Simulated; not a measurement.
# SrO (Fm-3m): V_Sr, q = −1

One charge state (−1) of a vacancy in SrO (Fm-3m), run in a cell of 54 host atoms with 1 Sr taken out.

Program: an electronic-structure code. Level of theory: plane-wave PAW DFT, r2SCAN; relaxation and single points of a defect supercell at fixed charge in a uniform background. Results are calculated unless marked as measured.

## 1. Set-up

The cell holds 53 atoms: 26 Sr and 27 O. Its edges and angles: a = 10.782 Å, b = 10.782 Å, c = 10.782 Å, α = 60.0°, β = 60.0°, γ = 60.0°. It derives from SrO (space group Fm-3m). Nearest the centre at fractional (0.500, 0.500, 0.500): O29 at 2.54 Å, O45 at 2.54 Å, O35 at 2.54 Å, O51 at 2.54 Å, O47 at 2.54 Å, O33 at 2.54 Å, Sr9 at 3.59 Å, Sr11 at 3.59 Å. The cell carries charge −1.

As a file:

```xyz
53
Lattice="0.0000 7.6243 7.6243 7.6243 0.0000 7.6243 7.6243 7.6243 0.0000" Properties=species:S:1:pos:R:3 pbc="T T T"
Sr    2.5414    2.5414    2.5414
O     0.0000    0.0000    0.0000
Sr    5.0829    5.0829    2.5414
O     2.5414    2.5414    0.0000
Sr    7.6243    7.6243    2.5414
O     5.0829    5.0829    0.0000
Sr    5.0829    2.5414    5.0829
O     2.5414    0.0000    2.5414
Sr    7.6243    5.0829    5.0829
O     5.0829    2.5414    2.5414
Sr   10.1657    7.6243    5.0829
O     7.6243    5.0829    2.5414
Sr    7.6243    2.5414    7.6243
O     5.0829    0.0000    5.0829
Sr   10.1657    5.0829    7.6243
O     7.6243    2.5414    5.0829
Sr   12.7072    7.6243    7.6243
O    10.1657    5.0829    5.0829
Sr    2.5414    5.0829    5.0829
O     0.0000    2.5414    2.5414
Sr    5.0829    7.6243    5.0829
O     2.5414    5.0829    2.5414
Sr    7.6243   10.1657    5.0829
O     5.0829    7.6243    2.5414
Sr    5.0829    5.0829    7.6243
O     2.5414    2.5414    5.0829
O     5.0829    5.0829    5.0829
Sr   10.1657   10.1657    7.6243
O     7.6243    7.6243    5.0829
Sr    7.6243    5.0829   10.1657
O     5.0829    2.5414    7.6243
Sr   10.1657    7.6243   10.1657
O     7.6243    5.0829    7.6243
Sr   12.7072   10.1657   10.1657
O    10.1657    7.6243    7.6243
Sr    2.5414    7.6243    7.6243
O     0.0000    5.0829    5.0829
Sr    5.0829   10.1657    7.6243
O     2.5414    7.6243    5.0829
Sr    7.6243   12.7072    7.6243
O     5.0829   10.1657    5.0829
Sr    5.0829    7.6243   10.1657
O     2.5414    5.0829    7.6243
Sr    7.6243   10.1657   10.1657
O     5.0829    7.6243    7.6243
Sr   10.1657   12.7072   10.1657
O     7.6243   10.1657    7.6243
Sr    7.6243    7.6243   12.7072
O     5.0829    5.0829   10.1657
Sr   10.1657   10.1657   12.7072
O     7.6243    7.6243   10.1657
Sr   12.7072   12.7072   12.7072
O    10.1657   10.1657   10.1657
```

Screening for the image-charge correction: ε∞ = 3.86, ε0 = 21.43, computed on the host (DFPT, PBEsol, on the r2SCAN cell), and a cell off the functional's own equilibrium shifts the ionic part.

The relaxed host is scaled by −1.5 % along all axes; the dielectric constants are those of the unstrained host.

The cell's shortest repeat is 10.8 Å.

The total moment is held at 1 μB.

## 2. Geometry, r2SCAN

Each atom starts 0.05 Å or so off its site in a random direction: a symmetric start keeps its symmetry, and would miss off-centre moves and Jahn–Teller distortions. Forces are taken at one point at (¼, ¼, ¼). The cell holds 1 electron more than the neutral one, with a uniform background that keeps it neutral on the whole. The electron count is odd, so at least one spin is unpaired; this run locks the moment at 1 μB.

The input, qm1_M1.relax/input.yaml:

```yaml
crystal:
  lattice:
    - [0.0, 2.54143393, 2.54143393]
    - [2.54143393, 0.0, 2.54143393]
    - [2.54143393, 2.54143393, 0.0]
  atoms:
    - { symbol: Sr, position: [0.5, 0.5, 0.5] }
    - { symbol: O, position: [0.0, 0.0, 0.0] }
  supercell: [3, 3, 3]
  defects: [{ vacancy: 26 }]
total_charge: -1
basis:
  ecutwfc: 500
  xc_grid: 2
hamiltonian:
  xc: r2scan
  pseudopotentials: { kind: paw, paw: { folder: soft_1 } }
kpoints:
  mp_grid: { grid: [1, 1, 1], shift: [0.25, 0.25, 0.25] }
magnetization:
  spin_polarized: true
  initial_magnetization: 1
  spin_locking: { lock_magnetization: hard }
scf:
  occupations: { method: fixed }
  max_iter: 60
output:
  forces: true
  charged_corrections: { epsilon: 3.86, static_epsilon: 21.43 }
relax:
  f_tol: 0.02
  max_steps: 80
  random_displacement: { amplitude: 0.05, seed: 4047 }
checkpoint:
  write: "../qm1_M1.relax.run"
  compress: false
  write_wavefunctions: true
  write_every: 100000
```

Launch:

```bash
$ dft run input.yaml --threads 8 --pin off --max-ram 15073MiB --backend cpu --events-out ev --progress --plain --runs-dir out
```

Numbers of over 12 decimals in the logs are rounded to 6 here.

Output:

```text
[... repeated set-up lines and file paths are left out, and long positions are rounded to six places ...]
Warning: This run holds its total moment fixed (magnetization.spin_locking.lock_magnetization: hard) and mixes its density by anderson or broyden (scf.mixing.algorithm, typed or taken by auto). [...]
Engine: dft, aarch64-unknown-linux-gnu
Pseudopotentials: kind: paw
Pseudopotential: Sr, paw, valence charge 10, recommended cutoff 500 eV (meta_gga), soft_1/Sr.paw
Pseudopotential: O, paw, valence charge 6, recommended cutoff 500 eV (meta_gga), soft_1/O.paw
Functional definition: r2SCAN
  parameter k0 = 0.174
  parameter k1 = 0.065
  parameter a1 = 4.9479
  exchange = r2scan_x(k0 = k0, k1 = k1, a1 = a1)
  correlation = r2scan_c
Crystal: 53 atoms, lattice volume = 886.401 Å³
Basis set: ecut = 500 eV, 22419 PW (Γ), exchange–correlation on 160×160×160 points (8 copies of the dense FFT grid, shifted against one another)
Bands: 265, of which v1, the nominal top of the filled ones, is band 212 counted from 1 (211 counted from 0)
Symmetry: 1 space group operations
k-points: 1
Non-local potential: Sr, projectors of the file, l = 0: 3, l = 1: 2, l = 2: 2
Non-local potential: O, projectors of the file, l = 0: 2, l = 1: 2, l = 2: 1
PAW form: soft (Blöchl's): semilocal exchange-correlation on the pseudo side does not see the compensation charge
PAW frozen core: Sr, regenerated for the run's functional (the file was generated under x = pbe(κ = 0.804, μ = 0.219515), c = pbe(β = 0.066725))
PAW frozen core: O, regenerated for the run's functional (the file was generated under x = pbe(κ = 0.804, μ = 0.219515), c = pbe(β = 0.066725))
PAW one-centre angular grid: Sr, 302 points (default); XC on 160 Gauss nodes
PAW one-centre angular grid: O, 302 points (default); XC on 160 Gauss nodes
Initial density: superposition of atomic densities (chi_scale 0.1, normalization cell, long waves kept (reshape's long-wave potential 0.26 eV rms))
Starting moments: Σ|m| = 1 μB on 53 of 53 sites
Initial wavefunctions: pseudopotential atomic-orbital guess
Functional: x = r2scan, c = r2scan; τ floored in thin density (d = 2e-4 eV/Å³)
SCF iter   1: F=—  HF=-107859.082392 eV  |F-HF|=—  |Δ(HF+E_count)|=         —  Δρ=4.17e-2 (↑3.76e-2 ↓4.17e-2)  dr2=4.95e1  dr2_τ=5.51e-1  dr2_m=3.36e-1  M=1.000 μB ∫|m|=1.098 μB  β_m=1.20  ethr=3.10e-3  ⟨swp⟩=12.0  Hψ=2738  notcnv=0  defer=106
preconditioner: auto → Resta (q_TF=auto, 2.412 Å⁻¹)  ε∞=3.2  [insulator: Δε(μ)=0.115 eV  Ē_g=16.140 eV  n_scr=180 (ndim 8)  ℏωp=24.0 eV  f_vac=0.002  ε∞_Penn≈3.2]
spin=Collinear: Resta preconditioning applied to the charge; magnetization (m = ρ↑ − ρ↓) channel mixes plain (no charge-response kernel on spin).
SCF iter   2: F=—  HF=-107855.661795 eV  |F-HF|=—  |Δ(HF+E_count)|=    3.42e0  Δρ=1.84e-2 (↑1.65e-2 ↓1.84e-2)  dr2=1.08e1  dr2_τ=2.12e-1  dr2_m=1.98e-1  M=1.000 μB ∫|m|=1.180 μB  β_m=1.20  ethr=3.10e-3  ⟨swp⟩=6.0  Hψ=890  notcnv=0  defer=98  κ⁻¹=1.0e0(r=1)
SCF iter   3: F=—  HF=-107856.200091 eV  |F-HF|=—  |Δ(HF+E_count)|=   5.38e-1  Δρ=1.61e-2 (↑1.08e-2 ↓1.61e-2)  dr2=6.74e0  dr2_τ=7.20e-2  dr2_m=3.13e-1  M=1.000 μB ∫|m|=1.227 μB  β_m=1.20  ethr=2.56e-3  ⟨swp⟩=2.0  Hψ=777  notcnv=0  defer=100  κ⁻¹=1.5e-1(r=2)
SCF iter   4: F=—  HF=-107856.696176 eV  |F-HF|=—  |Δ(HF+E_count)|=   4.96e-1  Δρ=1.19e-2 (↑8.75e-3 ↓1.19e-2)  dr2=3.99e0  dr2_τ=4.31e-2  dr2_m=1.52e-1  M=1.000 μB ∫|m|=1.237 μB  β_m=1.20  ethr=1.59e-3  ⟨swp⟩=2.0  Hψ=622  notcnv=0  defer=100  κ⁻¹=8.7e-2(r=3)
SCF iter   5: F=—  HF=-107857.099980 eV  |F-HF|=—  |Δ(HF+E_count)|=   4.04e-1  Δρ=1.20e-2 (↑6.57e-3 ↓1.20e-2)  dr2=2.81e0  dr2_τ=4.47e-2  dr2_m=2.48e-1  M=1.000 μB ∫|m|=1.263 μB  β_m=1.20  ethr=9.43e-4  ⟨swp⟩=2.0  Hψ=675  notcnv=0  defer=101  κ⁻¹=4.7e-2(r=4)
SCF iter   6: F=—  HF=-107857.395666 eV  |F-HF|=—  |Δ(HF+E_count)|=   2.96e-1  Δρ=8.27e-3 (↑3.69e-3 ↓8.27e-3)  dr2=1.38e0  dr2_τ=1.58e-2  dr2_m=9.88e-2  M=1.000 μB ∫|m|=1.260 μB  β_m=1.20  ethr=6.63e-4  ⟨swp⟩=2.0  Hψ=673  notcnv=0  defer=101  κ⁻¹=8.4e-3(r=5)
SCF iter   7: F=—  HF=-107857.485782 eV  |F-HF|=—  |Δ(HF+E_count)|=   9.01e-2  Δρ=1.36e-2 (↑2.36e-3 ↓1.36e-2)  dr2=2.26e0  dr2_τ=4.62e-2  dr2_m=3.80e-1  M=1.000 μB ∫|m|=1.322 μB  β_m=1.20  ethr=3.27e-4  ⟨swp⟩=4.0  Hψ=726  notcnv=0  defer=102  κ⁻¹=5.4e-3(r=6)
SCF iter   8: F=—  HF=-107857.458004 eV  |F-HF|=—  |Δ(HF+E_count)|=   2.78e-2  Δρ=8.69e-3 (↑1.56e-3 ↓8.69e-3)  dr2=9.98e-1  dr2_τ=1.62e-2  dr2_m=1.50e-1  M=1.000 μB ∫|m|=1.267 μB  β_m=1.20  ethr=3.27e-4  ⟨swp⟩=2.0  Hψ=667  notcnv=0  defer=103  κ⁻¹=4.5e-3(r=7)
SCF iter   9: F=—  HF=-107857.446960 eV  |F-HF|=—  |Δ(HF+E_count)|=   1.10e-2  Δρ=6.04e-3 (↑1.42e-3 ↓6.04e-3)  dr2=5.21e-1  dr2_τ=7.57e-3  dr2_m=7.04e-2  M=1.000 μB ∫|m|=1.248 μB  β_m=1.20  ethr=2.36e-4  ⟨swp⟩=1.5  Hψ=501  notcnv=0  defer=102  κ⁻¹=2.6e-3(r=8)
SCF iter  10: F=—  HF=-107857.447827 eV  |F-HF|=—  |Δ(HF+E_count)|=   8.68e-4  Δρ=7.48e-3 (↑1.32e-3 ↓7.48e-3)  dr2=7.22e-1  dr2_τ=1.18e-2  dr2_m=1.10e-1  M=1.000 μB ∫|m|=1.252 μB  β_m=1.20  ethr=1.23e-4  ⟨swp⟩=2.0  Hψ=461  notcnv=0  defer=102  κ⁻¹=2.1e-3(r=8)
SCF iter  11: F=—  HF=-107857.458216 eV  |F-HF|=—  |Δ(HF+E_count)|=   1.04e-2  Δρ=8.06e-3 (↑9.61e-4 ↓8.06e-3)  dr2=8.13e-1  dr2_τ=1.34e-2  dr2_m=1.33e-1  M=1.000 μB ∫|m|=1.267 μB  β_m=1.20  ethr=1.23e-4  ⟨swp⟩=2.0  Hψ=478  notcnv=0  defer=103  κ⁻¹=2.7e-3(r=8)
SCF iter  12: F=—  HF=-107857.453192 eV  |F-HF|=—  |Δ(HF+E_count)|=   5.02e-3  Δρ=4.94e-3 (↑8.17e-4 ↓4.94e-3)  dr2=3.21e-1  dr2_τ=4.92e-3  dr2_m=4.86e-2  M=1.000 μB ∫|m|=1.243 μB  β_m=1.20  ethr=1.23e-4  ⟨swp⟩=2.0  Hψ=455  notcnv=0  defer=102  κ⁻¹=5.4e-4(r=8)
SCF iter  13: F=—  HF=-107857.459509 eV  |F-HF|=—  |Δ(HF+E_count)|=   6.32e-3  Δρ=9.11e-3 (↑4.29e-4 ↓9.11e-3)  dr2=1.05e0  dr2_τ=1.59e-2  dr2_m=1.70e-1  M=1.000 μB ∫|m|=1.261 μB  β_m=1.20  ethr=7.59e-5  ⟨swp⟩=2.5  Hψ=509  notcnv=0  defer=103  κ⁻¹=3.9e-4(r=8)
SCF iter  14: F=—  HF=-107857.461231 eV  |F-HF|=—  |Δ(HF+E_count)|=   1.72e-3  Δρ=8.33e-3 (↑2.17e-4 ↓8.33e-3)  dr2=8.87e-1  dr2_τ=1.33e-2  dr2_m=1.42e-1  M=1.000 μB ∫|m|=1.265 μB  β_m=1.20  ethr=7.59e-5  ⟨swp⟩=1.5  Hψ=501  notcnv=0  defer=103  κ⁻¹=1.6e-4(r=8)
SCF iter  15: F=—  HF=-107857.456985 eV  |F-HF|=—  |Δ(HF+E_count)|=   4.25e-3  Δρ=5.50e-3 (↑1.74e-4 ↓5.50e-3)  dr2=3.82e-1  dr2_τ=5.90e-3  dr2_m=6.19e-2  M=1.000 μB ∫|m|=1.228 μB  β_m=1.20  ethr=7.59e-5  ⟨swp⟩=1.0  Hψ=434  notcnv=0  defer=100  κ⁻¹=1.2e-4(r=8)
[...]
SCF iter  17: F=—  HF=-107859.109409 eV  |F-HF|=—  |Δ(HF+E_count)|=   5.01e-9  Δρ=9.80e-6 (↑1.08e-6 ↓9.80e-6)  dr2=1.15e-6  dr2_τ=1.72e-8  dr2_m=1.89e-7  M=1.000 μB ∫|m|=1.215 μB  β_m=1.20  ethr=4.75e-10  ⟨swp⟩=1.0  Hψ=434  notcnv=0  defer=96  κ⁻¹=3.1e-6(r=8)
SCF iter  18: F=—  HF=-107859.109409 eV  |F-HF|=—  |Δ(HF+E_count)|=  1.31e-10  Δρ=8.64e-7 (↑4.60e-7 ↓8.64e-7)  dr2=1.49e-8  dr2_τ=1.75e-10  dr2_m=1.00e-9  M=1.000 μB ∫|m|=1.215 μB  β_m=1.20  ethr=2.36e-11  ⟨swp⟩=3.0  Hψ=1466  notcnv=0  κ⁻¹=5.0e-7(r=8)
SCF iter  19: F=—  HF=-107859.109409 eV  |F-HF|=—  |Δ(HF+E_count)|=   3.09e-9  Δρ=2.43e-6 (↑2.71e-7 ↓2.43e-6)  dr2=7.02e-8  dr2_τ=1.05e-9  dr2_m=1.17e-8  M=1.000 μB ∫|m|=1.215 μB  β_m=1.20  ethr=3.52e-12  ⟨swp⟩=3.0  Hψ=1067  notcnv=0  κ⁻¹=2.2e-6(r=8)
SCF iter  20: F=—  HF=-107859.109409 eV  |F-HF|=—  |Δ(HF+E_count)|=  1.46e-10  Δρ=8.10e-7 (↑2.10e-7 ↓8.10e-7)  dr2=8.89e-9  dr2_τ=1.07e-10  dr2_m=1.12e-9  M=1.000 μB ∫|m|=1.215 μB  β_m=1.20  ethr=3.52e-12  ⟨swp⟩=2.0  Hψ=961  notcnv=0  κ⁻¹=4.6e-7(r=8)
SCF iter  21: F=—  HF=-107859.109409 eV  |F-HF|=—  |Δ(HF+E_count)|=  4.37e-10  Δρ=7.15e-7 (↑7.92e-8 ↓7.15e-7)  dr2=6.17e-9  dr2_τ=9.40e-11  dr2_m=1.05e-9  M=1.000 μB ∫|m|=1.215 μB  β_m=1.20  ethr=2.10e-12  ⟨swp⟩=2.0  Hψ=909  notcnv=0  κ⁻¹=7.9e-7(r=8)
SCF iter  22: F=-107859.109409 eV  HF=-107859.109409 eV  |F-HF|=7.57e-10  |Δ(HF+E_count)|=    0.00e0  Δρ=2.85e-7 (↑6.22e-8 ↓2.85e-7)  dr2=1.15e-9  dr2_τ=1.62e-11  dr2_m=1.55e-10  M=1.000 μB ∫|m|=1.215 μB  ethr=1.46e-12  ⟨swp⟩=1.5  Hψ=550  notcnv=0
SCF 4 converged in 22 iterations: F = -107859.109409 eV  dr2 = 1.15e-9
relax step   4: F+E_penalty+E_count = -107859.10940892 eV  Δ(F+E_penalty+E_count) = -2.618e-3 eV  max|allowed force component| = 1.614e-2 eV/Å  Δτ_max = 0.0109 Å  (22 SCF iters, accepted)
NSCF: frozen V_eff on 1 k-points
the band table was solved once a step of the walk had ended and its energy, with any forces and stress, was formed, with the checks that follow a solve (2793 applications of the Hamiltonian). They found nothing against the state; [...]
iter 1 solved again at ethr=1.00e-12 eV; its pass at ethr=3.10e-3 eV (dr2=2.28e-9 eV) is discarded
SCF iter   1: F=—  HF=-107859.109409 eV  |F-HF|=—  |Δ(HF+E_count)|=         —  Δρ=2.84e-7 (↑6.09e-8 ↓2.84e-7)  dr2=1.09e-9  dr2_τ=1.56e-11  dr2_m=1.63e-10  M=1.000 μB ∫|m|=1.215 μB  β_m=1.20  ethr=1.00e-12  ⟨swp⟩=2.0  Hψ=1894  notcnv=0
SCF iter   2: F=-107859.109409 eV  HF=-107859.109409 eV  |F-HF|=6.40e-10  |Δ(HF+E_count)|=  7.28e-11  Δρ=3.56e-7 (↑8.72e-8 ↓3.56e-7)  dr2=1.03e-9  dr2_τ=3.90e-11  dr2_m=3.39e-10  M=1.000 μB ∫|m|=1.215 μB  ethr=1.00e-12  ⟨swp⟩=2.0  Hψ=907  notcnv=0
SCF 5 converged in 2 iterations: F = -107859.109409 eV  dr2 = 1.03e-9
NSCF: frozen V_eff on 1 k-points
the band table was solved once a step of the walk had ended and its energy, with any forces and stress, was formed, with the checks that follow a solve (1894 applications of the Hamiltonian). They found nothing against the state; [...]
SCF converged after 2 iterations
Stability not checked: this state was not tested for a lower state beside it, because the mixer in use, unlike msr1, does not test its closes by its own steps (another_mixer; see scf.mixing.algorithm and scf.lower_state_search)
Magnetization: 1.0000 μB (212.0000 up, 211.0000 down)
Absolute magnetization: 1.2130 μB (∫|ρ↑−ρ↓|, with the PAW one-centre terms)
Spin contamination: 0.0041 ħ² per cell (⟨S²⟩ above its minimum at these occupations)
Per-site moments (μB) at R_I (Å): [(-0.000180707, 1.047213), (0.138928, 1.040505), (-0.000205134, 1.046883), [... 50 left out ...]
Free energy (F): -107859.109409 eV
Harris-Foulkes:  -107859.109409 eV  (|F-HF|=6.40e-10)
Internal energy: -107859.109409 eV  (E = F + TS)
E sigma→0 (E₀):  -107859.109409 eV
Fermi energy:    7.662321 (↑ 7.465693, ↓ 7.662321) eV
--- Per-component energies (eV) ---
  E_band       = -1786.998446
  E_kinetic    = 10770.903910
  E_local      = -23913.475399  (includes V_loc(G=0)·N_el)
  E_nonlocal   = 7453.450433
  E_hartree    = 6562.533402
  E_xc         = -6281.766725
  E_vxc        = -7302.222027  (∫ρ·V_xc dr)
  E_paw        = -74952.570571  (= ΣΔE_a)
  E_vpaw       = -2339.020354  (= ΣTr[D̂ρ^β])
  E_aug_tail   = 0.007203  (compensation charges beyond the density's cutoff)
  E_vtau       = 418.290787  (kinetic-family band-sum trace: ∫τ·v_τ [+ j·A + Jᵃ·Aᵃ] dr)
  E_ewald      = -27493.532311
  E_core_change = -4.659352  (= ΣΔE_core)
  E_smearing   = -0.000000  (= −TS)
  E_closure    = 0.000000  (closes the sum)
  E_deformation_potential = -18.834655  (in the stress; not in F)
  Σ components = -107859.109409   (vs F -107859.109409, Δ=0.00e0)
--- Forces (eV/Å), atoms counted from 1 ---
  atom   1  Sr    -0.00003000    -0.00338650     0.00041292
  atom   2  O      0.00000908    -0.00011287    -0.00086910
  [... 6 atoms left out ...]
  atom   9  Sr    -0.00824652    -0.00351235     0.00125883
  [... 1 atom left out ...]
  atom  11  Sr     0.00154777     0.00182266     0.00034247
  [... 17 atoms left out ...]
  atom  29  O     -0.00600161     0.00371597     0.01507810
  atom  30  Sr    -0.00483524     0.00832018     0.00586973
  [... 1 atom left out ...]
  atom  32  Sr    -0.00473824     0.00324198    -0.00723930
  atom  33  O      0.00626397     0.01355494    -0.00084220
  [... 1 atom left out ...]
  atom  35  O     -0.00864278    -0.00984000     0.00413382
  [... 9 atoms left out ...]
  atom  45  O      0.01591806     0.00060908    -0.00158204
  [... 1 atom left out ...]
  atom  47  O      0.00144548    -0.01223003    -0.00512270
  [... 3 atoms left out ...]
  atom  51  O     -0.00044373     0.00056883    -0.01426937
  [... 2 atoms left out ...]
  max |Σ_I F_I| component: 1.18e-2 eV/Å
--- Charged-cell corrections in eV (Makov–Payne, q = -1.000 e, ε = 21.430) ---
  F (periodic)     = -107859.109409  (uncorrected; the corrections below are reported, never added to it)
  E_corr1          = +0.101017  (monopole, q²α_M/2εL)
  F Makov-Payne    = -107859.008392  (F + E_corr1; no measured alignment; for a localised charge, not one spread in a band: unchecked)
  no potential alignment in this run, which stands beside a crystal: run the host's input off dft write-host-input, and read the two finished runs by dft place-levels (neither reads a slab, a wire or a sheet, whose cell leaves a vacuum)
--- Band table (eV) ---
  k-point 0 ↑: bands = ["-25.6538", "-25.5953", "-25.5628", "-25.5605", [... 257 left out ...] "15.9078", "15.9278", "15.9313", "16.0233"]
  k-point 0 ↓: bands = ["-25.6544", "-25.5960", "-25.5638", "-25.5615", [... 257 left out ...] "15.9179", "15.9369", "15.9393", "16.0335"]
--- Relaxed structure (4 steps of the walk, 4 accepted, 0 SCFs on fresh bases) ---
  F+E_penalty+E_count = -107859.10940892 eV   max|allowed force component| = 1.614e-2 eV/Å
  atoms:
    - { symbol: Sr, position: [0.166103, 0.166367, 0.167720] }
    - { symbol: O, position: [-0.000478, -0.000119, 0.001236] }
    [... 6 atoms left out ...]
    - { symbol: Sr, position: [0.172216, 0.500128, 0.501074] }
    [... 1 atom left out ...]
    - { symbol: Sr, position: [0.171742, 0.499890, 0.829058] }
    [... 17 atoms left out ...]
    - { symbol: O, position: [0.319573, 0.321224, 0.680524] }
    - { symbol: Sr, position: [0.499316, 0.827735, 0.173454] }
    [... 1 atom left out ...]
    - { symbol: Sr, position: [0.499478, 0.827598, 0.501303] }
    - { symbol: O, position: [0.321013, 0.679065, 0.321280] }
    [... 1 atom left out ...]
    - { symbol: O, position: [0.320379, 0.678552, 0.681204] }
    [... 9 atoms left out ...]
    - { symbol: O, position: [0.679000, 0.320018, 0.322316] }
    [... 1 atom left out ...]
    - { symbol: O, position: [0.679492, 0.320715, 0.679759] }
    [... 3 atoms left out ...]
    - { symbol: O, position: [0.678326, 0.679830, 0.321909] }
    [... 2 atoms left out ...]
```

The job ended after 3.2 min (8 threads of Arm Neoverse V2, shared host; peak memory 3.7 GiB; 25 min of CPU time).

Step by step:

| step | energy less that of the first step (eV) | largest force component (eV/Å) |
| --- | --- | --- |
| 1 | 0.0000 | 1.6869 |
| 2 | -1.4227 | 0.4501 |
| 3 | -1.6503 | 0.0420 |
| 4 | -1.6529 | 0.0161 |

The atoms that moved most (Å, from the sites as typed, ahead of the random displacement, the mean shift of all atoms taken out):

| atom | dx | dy | dz | length |
| --- | --- | --- | --- | --- |
| O45 | -0.194 | 0.004 | -0.004 | 0.194 |
| O29 | 0.005 | -0.005 | -0.194 | 0.194 |
| O35 | 0.193 | 0.006 | -0.005 | 0.193 |
| O51 | 0.005 | -0.004 | 0.193 | 0.193 |
| O33 | -0.006 | -0.192 | 0.004 | 0.192 |
| O47 | -0.005 | 0.192 | 0.005 | 0.192 |
| Sr23 | 0.000 | -0.049 | 0.050 | 0.070 |
| Sr15 | -0.051 | 0.047 | 0.000 | 0.069 |

The largest force component ends at 0.0161 eV/Å, within the tolerance of 0.02 eV/Å. The energy fell by 1.65 eV, counted from the randomly displaced start.

Neighbours of the ideal centre at the end:

| atom | distance (Å) |
| --- | --- |
| O45 | 2.727 |
| O33 | 2.727 |
| O51 | 2.731 |
| O29 | 2.739 |
| O47 | 2.739 |
| O35 | 2.743 |
| Sr42 | 3.521 |
| Sr25 | 3.521 |
| Sr15 | 3.527 |
| Sr21 | 3.527 |
| Sr30 | 3.527 |
| Sr9 | 3.528 |
| Sr23 | 3.531 |
| Sr38 | 3.532 |
| Sr44 | 3.533 |
| Sr32 | 3.537 |

[end of part 1 of 2]

[Logs are printed without paths, hosts, clocks, repeated set-up lines and the standing remarks that a program may print on its own settings, such as how far it seeks lower states.]

[Hosts, paths, dates, database ids (printed as entryN), source tags and the programs' standing remarks are cut or masked in the printed files.]

[A defect's name tells the site on which it was built; relaxed atoms can leave that site.]

[For some hosts the program warned that the k-mesh of the response run may be too coarse for force constants and the static dielectric constant; such warnings are not shown here.]
